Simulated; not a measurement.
## F_N in AlN (F-43m), charge 0

Aim: the structure, spin and electronic states of F_N in AlN (F-43m) with charge 0. The model is a cell of 54 host atoms with 1 N taken out and 1 F put in.

Program: an electronic-structure code. Level of theory: plane-wave PAW DFT, r2SCAN; relaxation and single points of a defect supercell. Results are calculated unless marked as measured.

**1. Starting point**

The cell holds 54 atoms: 27 Al, 26 N and 1 F. Cell: a = 9.270 Å, b = 9.270 Å, c = 9.270 Å, α = 60.0°, β = 60.0°, γ = 60.0°. It derives from AlN (space group F-43m). Nearest the centre at fractional (0.417, 0.417, 0.417): F28 at 0.00 Å, Al27 at 1.89 Å, Al29 at 1.89 Å, Al33 at 1.89 Å, Al45 at 1.89 Å, N16 at 3.09 Å, N24 at 3.09 Å, N12 at 3.09 Å.

As a file:

```xyz
54
Lattice="0.0000 6.5546 6.5546 6.5546 0.0000 6.5546 6.5546 6.5546 0.0000" Properties=species:S:1:pos:R:3 pbc="T T T"
Al    0.0000    0.0000    0.0000
N     1.0924    1.0924    1.0924
Al    2.1849    2.1849    0.0000
N     3.2773    3.2773    1.0924
Al    4.3698    4.3698    0.0000
N     5.4622    5.4622    1.0924
Al    2.1849    0.0000    2.1849
N     3.2773    1.0924    3.2773
Al    4.3698    2.1849    2.1849
N     5.4622    3.2773    3.2773
Al    6.5546    4.3698    2.1849
N     7.6471    5.4622    3.2773
Al    4.3698    0.0000    4.3698
N     5.4622    1.0924    5.4622
Al    6.5546    2.1849    4.3698
N     7.6471    3.2773    5.4622
Al    8.7395    4.3698    4.3698
N     9.8320    5.4622    5.4622
Al    0.0000    2.1849    2.1849
N     1.0924    3.2773    3.2773
Al    2.1849    4.3698    2.1849
N     3.2773    5.4622    3.2773
Al    4.3698    6.5546    2.1849
N     5.4622    7.6471    3.2773
Al    2.1849    2.1849    4.3698
N     3.2773    3.2773    5.4622
Al    4.3698    4.3698    4.3698
F     5.4622    5.4622    5.4622
Al    6.5546    6.5546    4.3698
N     7.6471    7.6471    5.4622
Al    4.3698    2.1849    6.5546
N     5.4622    3.2773    7.6471
Al    6.5546    4.3698    6.5546
N     7.6471    5.4622    7.6471
Al    8.7395    6.5546    6.5546
N     9.8320    7.6471    7.6471
Al    0.0000    4.3698    4.3698
N     1.0924    5.4622    5.4622
Al    2.1849    6.5546    4.3698
N     3.2773    7.6471    5.4622
Al    4.3698    8.7395    4.3698
N     5.4622    9.8320    5.4622
Al    2.1849    4.3698    6.5546
N     3.2773    5.4622    7.6471
Al    4.3698    6.5546    6.5546
N     5.4622    7.6471    7.6471
Al    6.5546    8.7395    6.5546
N     7.6471    9.8320    7.6471
Al    4.3698    4.3698    8.7395
N     5.4622    5.4622    9.8320
Al    6.5546    6.5546    8.7395
N     7.6471    7.6471    9.8320
Al    8.7395    8.7395    8.7395
N     9.8320    9.8320    9.8320
```

The host's dielectric constants go in as inputs: 4.64 for the electrons alone, 8.52 with the ions, computed on the host (DFPT, PBEsol, on the r2SCAN cell), and a cell off the functional's own equilibrium shifts the ionic part.

The cell's shortest repeat is 9.3 Å.

**2. Relaxation, r2SCAN**

Random displacements of about 0.05 Å break the site symmetry at the start, so that the relaxation can reach a distorted minimum if there is one. Forces are taken at one point at (¼, ¼, ¼).

Contents of q0.relax/input.yaml:

```yaml
crystal:
  lattice:
    - [0.0, 6.55463774, 6.55463774]
    - [6.55463774, 0.0, 6.55463774]
    - [6.55463774, 6.55463774, 0.0]
  atoms:
    - { symbol: Al, position: [0.0, 0.0, 0.0] }
    - { symbol: "N", position: [0.08333333, 0.08333333, 0.08333333] }
    - { symbol: Al, position: [0.0, 0.0, 0.33333333] }
    - { symbol: "N", position: [0.08333333, 0.08333333, 0.41666667] }
    - { symbol: Al, position: [0.0, 0.0, 0.66666667] }
    - { symbol: "N", position: [0.08333333, 0.08333333, 0.75] }
    - { symbol: Al, position: [0.0, 0.33333333, 0.0] }
    - { symbol: "N", position: [0.08333333, 0.41666667, 0.08333333] }
    - { symbol: Al, position: [0.0, 0.33333333, 0.33333333] }
    - { symbol: "N", position: [0.08333333, 0.41666667, 0.41666667] }
    - { symbol: Al, position: [0.0, 0.33333333, 0.66666667] }
    - { symbol: "N", position: [0.08333333, 0.41666667, 0.75] }
    - { symbol: Al, position: [0.0, 0.66666667, 0.0] }
    - { symbol: "N", position: [0.08333333, 0.75, 0.08333333] }
    - { symbol: Al, position: [0.0, 0.66666667, 0.33333333] }
    - { symbol: "N", position: [0.08333333, 0.75, 0.41666667] }
    - { symbol: Al, position: [0.0, 0.66666667, 0.66666667] }
    - { symbol: "N", position: [0.08333333, 0.75, 0.75] }
    - { symbol: Al, position: [0.33333333, 0.0, 0.0] }
    - { symbol: "N", position: [0.41666667, 0.08333333, 0.08333333] }
    - { symbol: Al, position: [0.33333333, 0.0, 0.33333333] }
    - { symbol: "N", position: [0.41666667, 0.08333333, 0.41666667] }
    - { symbol: Al, position: [0.33333333, 0.0, 0.66666667] }
    - { symbol: "N", position: [0.41666667, 0.08333333, 0.75] }
    - { symbol: Al, position: [0.33333333, 0.33333333, 0.0] }
    - { symbol: "N", position: [0.41666667, 0.41666667, 0.08333333] }
    - { symbol: Al, position: [0.33333333, 0.33333333, 0.33333333] }
    - { symbol: F, position: [0.41666667, 0.41666667, 0.41666667] }
    - { symbol: Al, position: [0.33333333, 0.33333333, 0.66666667] }
    - { symbol: "N", position: [0.41666667, 0.41666667, 0.75] }
    - { symbol: Al, position: [0.33333333, 0.66666667, 0.0] }
    - { symbol: "N", position: [0.41666667, 0.75, 0.08333333] }
    - { symbol: Al, position: [0.33333333, 0.66666667, 0.33333333] }
    - { symbol: "N", position: [0.41666667, 0.75, 0.41666667] }
    - { symbol: Al, position: [0.33333333, 0.66666667, 0.66666667] }
    - { symbol: "N", position: [0.41666667, 0.75, 0.75] }
    - { symbol: Al, position: [0.66666667, 0.0, 0.0] }
    - { symbol: "N", position: [0.75, 0.08333333, 0.08333333] }
    - { symbol: Al, position: [0.66666667, 0.0, 0.33333333] }
    - { symbol: "N", position: [0.75, 0.08333333, 0.41666667] }
    - { symbol: Al, position: [0.66666667, 0.0, 0.66666667] }
    - { symbol: "N", position: [0.75, 0.08333333, 0.75] }
    - { symbol: Al, position: [0.66666667, 0.33333333, 0.0] }
    - { symbol: "N", position: [0.75, 0.41666667, 0.08333333] }
    - { symbol: Al, position: [0.66666667, 0.33333333, 0.33333333] }
    - { symbol: "N", position: [0.75, 0.41666667, 0.41666667] }
    - { symbol: Al, position: [0.66666667, 0.33333333, 0.66666667] }
    - { symbol: "N", position: [0.75, 0.41666667, 0.75] }
    - { symbol: Al, position: [0.66666667, 0.66666667, 0.0] }
    - { symbol: "N", position: [0.75, 0.75, 0.08333333] }
    - { symbol: Al, position: [0.66666667, 0.66666667, 0.33333333] }
    - { symbol: "N", position: [0.75, 0.75, 0.41666667] }
    - { symbol: Al, position: [0.66666667, 0.66666667, 0.66666667] }
    - { symbol: "N", position: [0.75, 0.75, 0.75] }
  host:
    repeats: [3, 3, 3]
    atoms:
      - { symbol: Al, position: [0.0, 0.0, 0.0] }
      - { symbol: "N", position: [0.25, 0.25, 0.25] }
basis:
  ecutwfc: 500
  xc_grid: 2
hamiltonian:
  xc: r2scan
kpoints:
  mp_grid: { grid: [1, 1, 1], shift: [0.25, 0.25, 0.25] }
scf:
  occupations: { method: fixed }
  max_iter: 80
output:
  forces: true
  charged_corrections:
    epsilon: 4.64
    static_epsilon: 8.52
    defect_position: [0.416667, 0.416667, 0.416667]
relax:
  f_tol: 0.02
  max_steps: 80
  random_displacement: { amplitude: 0.05, seed: 3289 }
checkpoint:
  write: "../q0.relax.run"
  compress: false
  write_wavefunctions: true
  write_every: 100000
```

Launch:

```
dft run input.yaml --threads 4 --pin off --max-ram 7536MiB --backend cpu --events-out ev --progress --plain --runs-dir out
```

Numbers of over 12 decimals in the logs are rounded to 6 here.

The program printed:

```text
[... repeated set-up lines and file paths are left out, and long positions are rounded to six places ...]
Engine: dft, aarch64-unknown-linux-gnu
Pseudopotentials: kind: paw
Pseudopotential: Al, paw, valence charge 3, recommended cutoff 500 eV (meta_gga), Al.paw
Pseudopotential: N, paw, valence charge 5, recommended cutoff 500 eV (meta_gga), N.paw
Pseudopotential: F, paw, valence charge 7, recommended cutoff 500 eV (meta_gga), F.paw
Functional definition: r2SCAN
  parameter k0 = 0.174
  parameter k1 = 0.065
  parameter a1 = 4.9479
  exchange = r2scan_x(k0 = k0, k1 = k1, a1 = a1)
  correlation = r2scan_c
Crystal: 54 atoms, lattice volume = 563.217 Å³
Basis set: ecut = 500 eV, 14331 PW (Γ), exchange–correlation on 144×144×144 points (8 copies of the dense FFT grid, shifted against one another)
Bands: 163, of which v1, the nominal top of the filled ones, is band 109 counted from 1 (108 counted from 0)
Symmetry: 1 space group operations
k-points: 1
Non-local potential: Al, projectors of the file, l = 0: 2, l = 1: 2, l = 2: 1
Non-local potential: N, projectors of the file, l = 0: 2, l = 1: 2, l = 2: 1
Non-local potential: F, projectors of the file, l = 0: 2, l = 1: 2, l = 2: 1
PAW form: soft (Blöchl's): semilocal exchange-correlation on the pseudo side does not see the compensation charge
PAW frozen core: Al, regenerated for the run's functional (the file was generated under x = pbe(κ = 0.804, μ = 0.219515), c = pbe(β = 0.066725))
PAW frozen core: N, regenerated for the run's functional (the file was generated under x = pbe(κ = 0.804, μ = 0.219515), c = pbe(β = 0.066725))
PAW frozen core: F, regenerated for the run's functional (the file was generated under x = pbe(κ = 0.804, μ = 0.219515), c = pbe(β = 0.066725))
PAW one-centre angular grid: Al, 302 points (default); XC on 160 Gauss nodes
PAW one-centre angular grid: N, 302 points (default); XC on 160 Gauss nodes
PAW one-centre angular grid: F, 302 points (default); XC on 160 Gauss nodes
Initial density: superposition of atomic densities (neutral atoms: chi_scale 0, normalization atom), corrected by the library's trained network
Initial wavefunctions: pseudopotential atomic-orbital guess
Functional: x = r2scan, c = r2scan; τ floored in thin density (d = 2e-4 eV/Å³)
SCF iter   1: F=—  HF=-25480.359418 eV  |F-HF|=—  |Δ(HF+E_count)|=         —  Δρ=1.06e-2  dr2=1.01e0  dr2_τ=4.35e0  ethr=1.77e-3  ⟨swp⟩=5.0  Hψ=569  notcnv=0  defer=51
preconditioner: auto → Resta (q_TF=auto, 2.329 Å⁻¹)  ε∞=3.6  [insulator: Δε(μ)=1.456 eV  Ē_g=14.255 eV  n_scr=112 (ndim 8)  ℏωp=23.0 eV  f_vac=0.000  ε∞_Penn≈3.6]
SCF iter   2: F=—  HF=-25482.183625 eV  |F-HF|=—  |Δ(HF+E_count)|=    1.82e0  Δρ=6.16e-3  dr2=2.60e-1  dr2_τ=7.44e-3  ethr=4.62e-4  ⟨swp⟩=2.0  Hψ=284  notcnv=0  defer=50
SCF iter   3: F=—  HF=-25482.144064 eV  |F-HF|=—  |Δ(HF+E_count)|=   3.96e-2  Δρ=1.72e-3  dr2=1.85e-2  dr2_τ=1.71e-3  ethr=1.19e-4  ⟨swp⟩=3.0  Hψ=231  notcnv=0  defer=52
SCF iter   4: F=—  HF=-25482.143012 eV  |F-HF|=—  |Δ(HF+E_count)|=   1.05e-3  Δρ=8.25e-4  dr2=2.55e-3  dr2_τ=4.59e-4  ethr=8.47e-6  ⟨swp⟩=2.0  Hψ=229  notcnv=0  defer=52
SCF iter   5: F=—  HF=-25482.142567 eV  |F-HF|=—  |Δ(HF+E_count)|=   4.45e-4  Δρ=2.04e-4  dr2=1.93e-4  dr2_τ=1.74e-5  ethr=1.17e-6  ⟨swp⟩=2.0  Hψ=272  notcnv=0  defer=52
SCF iter   6: F=-25482.142661 eV  HF=-25482.142661 eV  |F-HF|=5.40e-7  |Δ(HF+E_count)|=   9.33e-5  Δρ=4.64e-5  dr2=9.22e-6  dr2_τ=1.09e-6  ethr=4.59e-9  ⟨swp⟩=3.0  Hψ=504  notcnv=0
SCF 1 converged in 6 iterations: F = -25482.142661 eV  dr2 = 9.22e-6
  greatest PAW one-centre occupation: 0.958 electrons in one spin orbital (limit 2), on the F atom at site 27 (counted from 0), in its partial waves of l = 0
relax step   1: F+E_penalty+E_count = -25482.14266110 eV  Δ(F+E_penalty+E_count) = +0.000e0 eV  max|allowed force component| = 2.813e0 eV/Å  Δτ_max = 0.0000 Å  (6 SCF iters, dr2 threshold 1.00e-5 eV, accepted)
[... the SCF cycles and remarks between the steps are left out from here to the last step ...]
relax step   2: F+E_penalty+E_count = -25483.75318819 eV  Δ(F+E_penalty+E_count) = -1.611e0 eV  max|allowed force component| = 1.489e0 eV/Å  Δτ_max = 0.0895 Å  (6 SCF iters, dr2 threshold 1.00e-4 eV, accepted)
relax step   3: F+E_penalty+E_count = -25484.48321527 eV  Δ(F+E_penalty+E_count) = -7.300e-1 eV  max|allowed force component| = 1.050e0 eV/Å  Δτ_max = 0.2000 Å  (6 SCF iters, dr2 threshold 1.00e-4 eV, accepted)
relax step   4: F+E_penalty+E_count = -25484.90860399 eV  Δ(F+E_penalty+E_count) = -4.254e-1 eV  max|allowed force component| = 1.045e0 eV/Å  Δτ_max = 0.2000 Å  (6 SCF iters, dr2 threshold 1.00e-4 eV, accepted)
relax step   5: F+E_penalty+E_count = -25485.17467777 eV  Δ(F+E_penalty+E_count) = -2.661e-1 eV  max|allowed force component| = 3.838e-1 eV/Å  Δτ_max = 0.1978 Å  (6 SCF iters, dr2 threshold 1.00e-4 eV, accepted)
relax step   6: F+E_penalty+E_count = -25485.25855253 eV  Δ(F+E_penalty+E_count) = -8.387e-2 eV  max|allowed force component| = 7.756e-1 eV/Å  Δτ_max = 0.1548 Å  (6 SCF iters, dr2 threshold 1.99e-5 eV, accepted)
relax step   7: F+E_penalty+E_count = -25485.26798548 eV  Δ(F+E_penalty+E_count) = -9.433e-3 eV  max|allowed force component| = 2.664e-1 eV/Å  Δτ_max = 0.1246 Å  (6 SCF iters, dr2 threshold 8.11e-5 eV, accepted)
relax step   8: F+E_penalty+E_count = -25485.29682553 eV  Δ(F+E_penalty+E_count) = -2.884e-2 eV  max|allowed force component| = 3.202e-1 eV/Å  Δτ_max = 0.1384 Å  (6 SCF iters, dr2 threshold 8.38e-6 eV, accepted)
relax step   9: F+E_penalty+E_count = -25485.32487086 eV  Δ(F+E_penalty+E_count) = -2.805e-2 eV  max|allowed force component| = 4.239e-1 eV/Å  Δτ_max = 0.0938 Å  (6 SCF iters, dr2 threshold 1.21e-5 eV, accepted)
relax step  10: F+E_penalty+E_count = -25485.42150003 eV  Δ(F+E_penalty+E_count) = -9.663e-2 eV  max|allowed force component| = 5.514e-1 eV/Å  Δτ_max = 0.2000 Å  (6 SCF iters, dr2 threshold 1.00e-4 eV, accepted)
relax step  11: F+E_penalty+E_count = -25485.52411992 eV  Δ(F+E_penalty+E_count) = -1.026e-1 eV  max|allowed force component| = 5.909e-1 eV/Å  Δτ_max = 0.1940 Å  (6 SCF iters, dr2 threshold 1.00e-4 eV, accepted)
relax step  12: F+E_penalty+E_count = -25485.60933701 eV  Δ(F+E_penalty+E_count) = -8.522e-2 eV  max|allowed force component| = 1.561e-1 eV/Å  Δτ_max = 0.1861 Å  (6 SCF iters, dr2 threshold 1.00e-4 eV, accepted)
relax step  13: F+E_penalty+E_count = -25485.60606505 eV  Δ(F+E_penalty+E_count) = +3.272e-3 eV  max|allowed force component| = 2.205e-1 eV/Å  Δτ_max = 0.0534 Å  (6 SCF iters, dr2 threshold 1.70e-6 eV, rejected (line search))
relax step  14: F+E_penalty+E_count = -25485.61311673 eV  Δ(F+E_penalty+E_count) = -3.780e-3 eV  max|allowed force component| = 1.251e-1 eV/Å  Δτ_max = 0.0253 Å  (7 SCF iters, accepted)
relax step  15: F+E_penalty+E_count = -25485.60213110 eV  Δ(F+E_penalty+E_count) = +1.099e-2 eV  max|allowed force component| = 2.713e-1 eV/Å  Δτ_max = 0.0979 Å  (6 SCF iters, dr2 threshold 1.09e-6 eV, rejected (line search))
relax step  16: F+E_penalty+E_count = -25485.61839111 eV  Δ(F+E_penalty+E_count) = -5.274e-3 eV  max|allowed force component| = 4.207e-2 eV/Å  Δτ_max = 0.0489 Å  (7 SCF iters, accepted)
relax step  17: F+E_penalty+E_count = -25485.61954303 eV  Δ(F+E_penalty+E_count) = -1.152e-3 eV  max|allowed force component| = 2.952e-2 eV/Å  Δτ_max = 0.0128 Å  (6 SCF iters, accepted)
relax step  18: F+E_penalty+E_count = -25485.61962525 eV  Δ(F+E_penalty+E_count) = -8.222e-5 eV  max|allowed force component| = 2.339e-2 eV/Å  Δτ_max = 0.0082 Å  (5 SCF iters, accepted)
SCF iter   1: F=—  HF=-25485.619659 eV  |F-HF|=—  |Δ(HF+E_count)|=         —  Δρ=5.00e-4  dr2=1.39e-3  dr2_τ=5.45e-3  ethr=7.61e-6  ⟨swp⟩=5.0  Hψ=326  notcnv=0  defer=52
SCF iter   2: F=—  HF=-25485.619829 eV  |F-HF|=—  |Δ(HF+E_count)|=   1.70e-4  Δρ=2.48e-4  dr2=3.09e-4  dr2_τ=1.87e-5  ethr=6.38e-7  ⟨swp⟩=2.0  Hψ=280  notcnv=0  defer=52
SCF iter   3: F=—  HF=-25485.619774 eV  |F-HF|=—  |Δ(HF+E_count)|=   5.49e-5  Δρ=6.76e-5  dr2=2.23e-5  dr2_τ=4.72e-6  ethr=1.42e-7  ⟨swp⟩=2.0  Hψ=222  notcnv=0  defer=50
SCF iter   4: F=—  HF=-25485.619543 eV  |F-HF|=—  |Δ(HF+E_count)|=   2.31e-4  Δρ=1.91e-5  dr2=1.38e-6  dr2_τ=1.48e-7  ethr=1.02e-8  ⟨swp⟩=2.0  Hψ=222  notcnv=0  defer=50
SCF iter   5: F=—  HF=-25485.619543 eV  |F-HF|=—  |Δ(HF+E_count)|=   7.54e-7  Δρ=5.11e-6  dr2=1.13e-7  dr2_τ=1.62e-8  ethr=6.32e-10  ⟨swp⟩=2.0  Hψ=222  notcnv=0  defer=50
SCF iter   6: F=-25485.619543 eV  HF=-25485.619543 eV  |F-HF|=1.68e-9  |Δ(HF+E_count)|=   4.46e-8  Δρ=1.47e-6  dr2=1.01e-8  dr2_τ=1.59e-9  ethr=4.59e-11  ⟨swp⟩=4.0  Hψ=386  notcnv=0
SCF 19 converged in 6 iterations: F = -25485.619543 eV  dr2 = 1.01e-8
relax step  19: F+E_penalty+E_count = -25485.61954332 eV  Δ(F+E_penalty+E_count) = +8.193e-5 eV  max|allowed force component| = 1.674e-2 eV/Å  Δτ_max = 0.0087 Å  (6 SCF iters, accepted)
NSCF: frozen V_eff on 1 k-points
the band table was solved once a step of the walk had ended and its energy, with any forces and stress, was formed, with the checks that follow a solve (965 applications of the Hamiltonian). They found nothing against the state; [...]
iter 1 solved again at ethr=4.69e-12 eV; its pass at ethr=3.10e-3 eV (dr2=1.02e-8 eV) is discarded
SCF iter   1: F=—  HF=-25485.619543 eV  |F-HF|=—  |Δ(HF+E_count)|=         —  Δρ=1.47e-6  dr2=1.02e-8  dr2_τ=1.59e-9  ethr=4.69e-12  ⟨swp⟩=1.0  Hψ=455  notcnv=0
SCF iter   2: F=-25485.619543 eV  HF=-25485.619543 eV  |F-HF|=1.44e-9  |Δ(HF+E_count)|=  5.89e-10  Δρ=6.18e-7  dr2=1.76e-9  dr2_τ=2.45e-10  ethr=4.66e-12  ⟨swp⟩=3.0  Hψ=367  notcnv=0
SCF 20 converged in 2 iterations: F = -25485.619543 eV  dr2 = 1.76e-9
NSCF: frozen V_eff on 1 k-points
the band table was solved once a step of the walk had ended and its energy, with any forces and stress, was formed, with the checks that follow a solve (643 applications of the Hamiltonian). They found nothing against the state; [...]
SCF converged after 2 iterations
Free energy (F): -25485.619543 eV
Harris-Foulkes:  -25485.619543 eV  (|F-HF|=1.44e-9)
Internal energy: -25485.619543 eV  (E = F + TS)
E sigma→0 (E₀):  -25485.619543 eV
Fermi energy:    8.980117 eV
--- Per-component energies (eV) ---
  E_band       = 282.293207
  E_kinetic    = 4425.264969
  E_local      = -6588.543988  (includes V_loc(G=0)·N_el)
  E_nonlocal   = 1495.323002
  E_hartree    = 2355.334065
  E_xc         = -2688.899811
  E_vxc        = -3248.566068  (∫ρ·V_xc dr)
  E_paw        = -16343.101091  (= ΣΔE_a)
  E_vpaw       = -687.691697  (= ΣTr[D̂ρ^β])
  E_aug_tail   = 0.001490  (compensation charges beyond the density's cutoff)
  E_vtau       = 175.837362  (kinetic-family band-sum trace: ∫τ·v_τ [+ j·A + Jᵃ·Aᵃ] dr)
  E_ewald      = -8138.575192
  E_core_change = -2.422988  (= ΣΔE_core)
  E_smearing   = -0.000000  (= −TS)
  E_closure    = 0.000000  (closes the sum)
  Σ components = -25485.619543   (vs F -25485.619543, Δ=0.00e0)
--- Forces (eV/Å), atoms counted from 1 ---
  atom   1  Al    -0.00686417     0.00166835    -0.00636092
  atom   2  N      0.00662093     0.00285697     0.00449593
  [... 9 atoms left out ...]
  atom  12  N      0.00180929     0.00302625     0.00501733
  [... 3 atoms left out ...]
  atom  16  N      0.00500466     0.00563842     0.00121521
  [... 7 atoms left out ...]
  atom  24  N     -0.00053170     0.01027112     0.00208272
  [... 2 atoms left out ...]
  atom  27  Al     0.00383548    -0.00537942    -0.00720401
  atom  28  F     -0.00783336     0.00028461    -0.00721309
  atom  29  Al    -0.00296716     0.00187841    -0.00168350
  atom  30  N      0.00247093     0.00142953     0.00084526
  [... 1 atom left out ...]
  atom  32  N      0.00414004     0.00212266     0.00707399
  atom  33  Al    -0.01050311     0.01304189    -0.00289175
  [... 11 atoms left out ...]
  atom  45  Al     0.00652055     0.00274258     0.00401437
  [... 9 atoms left out ...]
  max |Σ_I F_I| component: 1.44e-1 eV/Å
--- Band table (eV) ---
  k-point 0: bands = ["-19.3738", "-8.8767", "-8.1597", "-7.7952", [... 155 left out ...] "18.1499", "18.4681", "18.4979", "18.6335"]
--- Relaxed structure (19 steps of the walk, 17 accepted, 0 SCFs on fresh bases) ---
  F+E_penalty+E_count = -25485.61954332 eV   max|allowed force component| = 1.674e-2 eV/Å
  atoms:
    - { symbol: Al, position: [0.002403, -0.002998, 0.002291] }
    - { symbol: N, position: [0.084261, 0.083555, 0.084135] }
    [... 9 atoms left out ...]
    - { symbol: N, position: [0.093326, 0.414015, 0.745570] }
    [... 3 atoms left out ...]
    - { symbol: N, position: [0.077915, 0.757122, 0.420289] }
    [... 7 atoms left out ...]
    - { symbol: N, position: [0.420816, 0.078093, 0.752509] }
    [... 2 atoms left out ...]
    - { symbol: Al, position: [0.320304, 0.324343, 0.320115] }
    - { symbol: F, position: [0.330771, 0.500008, 0.330702] }
    - { symbol: Al, position: [0.352302, 0.327488, 0.661601] }
    - { symbol: N, position: [0.420688, 0.416773, 0.752833] }
    [... 1 atom left out ...]
    - { symbol: N, position: [0.420336, 0.757072, 0.077915] }
    - { symbol: Al, position: [0.323604, 0.694880, 0.323648] }
    [... 11 atoms left out ...]
    - { symbol: Al, position: [0.661672, 0.327326, 0.352214] }
    [... 9 atoms left out ...]
```

Elapsed: 2.3 min, on 4 threads of Arm Neoverse V1, shared host; peak memory 1.2 GiB; 8.8 min of CPU time.

The steps of the relaxation:

| step | energy less that of the first step (eV) | largest force component (eV/Å) |
| --- | --- | --- |
| 1 | 0.0000 | 2.8131 |
| 2 | -1.6105 | 1.4891 |
| 3 | -2.3406 | 1.0500 |
| 4 | -2.7659 | 1.0451 |
| 5 | -3.0320 | 0.3838 |
| 6 | -3.1159 | 0.7756 |
| 7 | -3.1253 | 0.2664 |
| 8 | -3.1542 | 0.3202 |
| 9 | -3.1822 | 0.4239 |
| 10 | -3.2788 | 0.5514 |
| 11 | -3.3815 | 0.5909 |
| 12 | -3.4667 | 0.1561 |
| 13 | -3.4634 | 0.2205 |
| 14 | -3.4705 | 0.1251 |
| 15 | -3.4595 | 0.2713 |
| 16 | -3.4757 | 0.0421 |
| 17 | -3.4769 | 0.0295 |
| 18 | -3.4770 | 0.0234 |
| 19 | -3.4769 | 0.0167 |

Relaxation steps 13, 15 were tried and not accepted.

The atoms that moved most (Å, from the sites as typed, ahead of the random displacement):

```csv
atom,dx,dy,dz,length
F28,-0.017,-1.125,-0.017,1.126
Al27,-0.146,-0.171,-0.145,0.267
Al33,0.121,-0.126,0.120,0.212
Al29,-0.072,0.092,0.085,0.145
Al45,0.084,0.092,-0.073,0.145
N26,-0.079,-0.025,-0.012,0.084
N10,-0.012,-0.025,-0.079,0.083
N12,-0.047,0.038,0.047,0.076
```

The largest force component ends at 0.0167 eV/Å, within the tolerance of 0.02 eV/Å. The energy fell by 3.48 eV, counted from the randomly displaced start.

Neighbours of F28 at the end:

| atom | distance (Å) |
| --- | --- |
| Al27 | 1.731 |
| Al33 | 1.743 |
| N10 | 2.494 |
| N26 | 2.495 |
| N32 | 2.511 |
| N16 | 2.512 |
| Al31 | 2.630 |
| Al15 | 2.630 |

[end of part 1 of 2]

[Logs are printed without paths, hosts, clocks, repeated set-up lines and the standing remarks that a program may print on its own settings, such as how far it seeks lower states.]

[Hosts, paths, dates, database ids (printed as entryN), source tags and the programs' standing remarks are cut or masked in the printed files.]

[A defect's name tells the site on which it was built; relaxed atoms can leave that site.]

[For some hosts the program warned that the k-mesh of the response run may be too coarse for force constants and the static dielectric constant; such warnings are not shown here.]
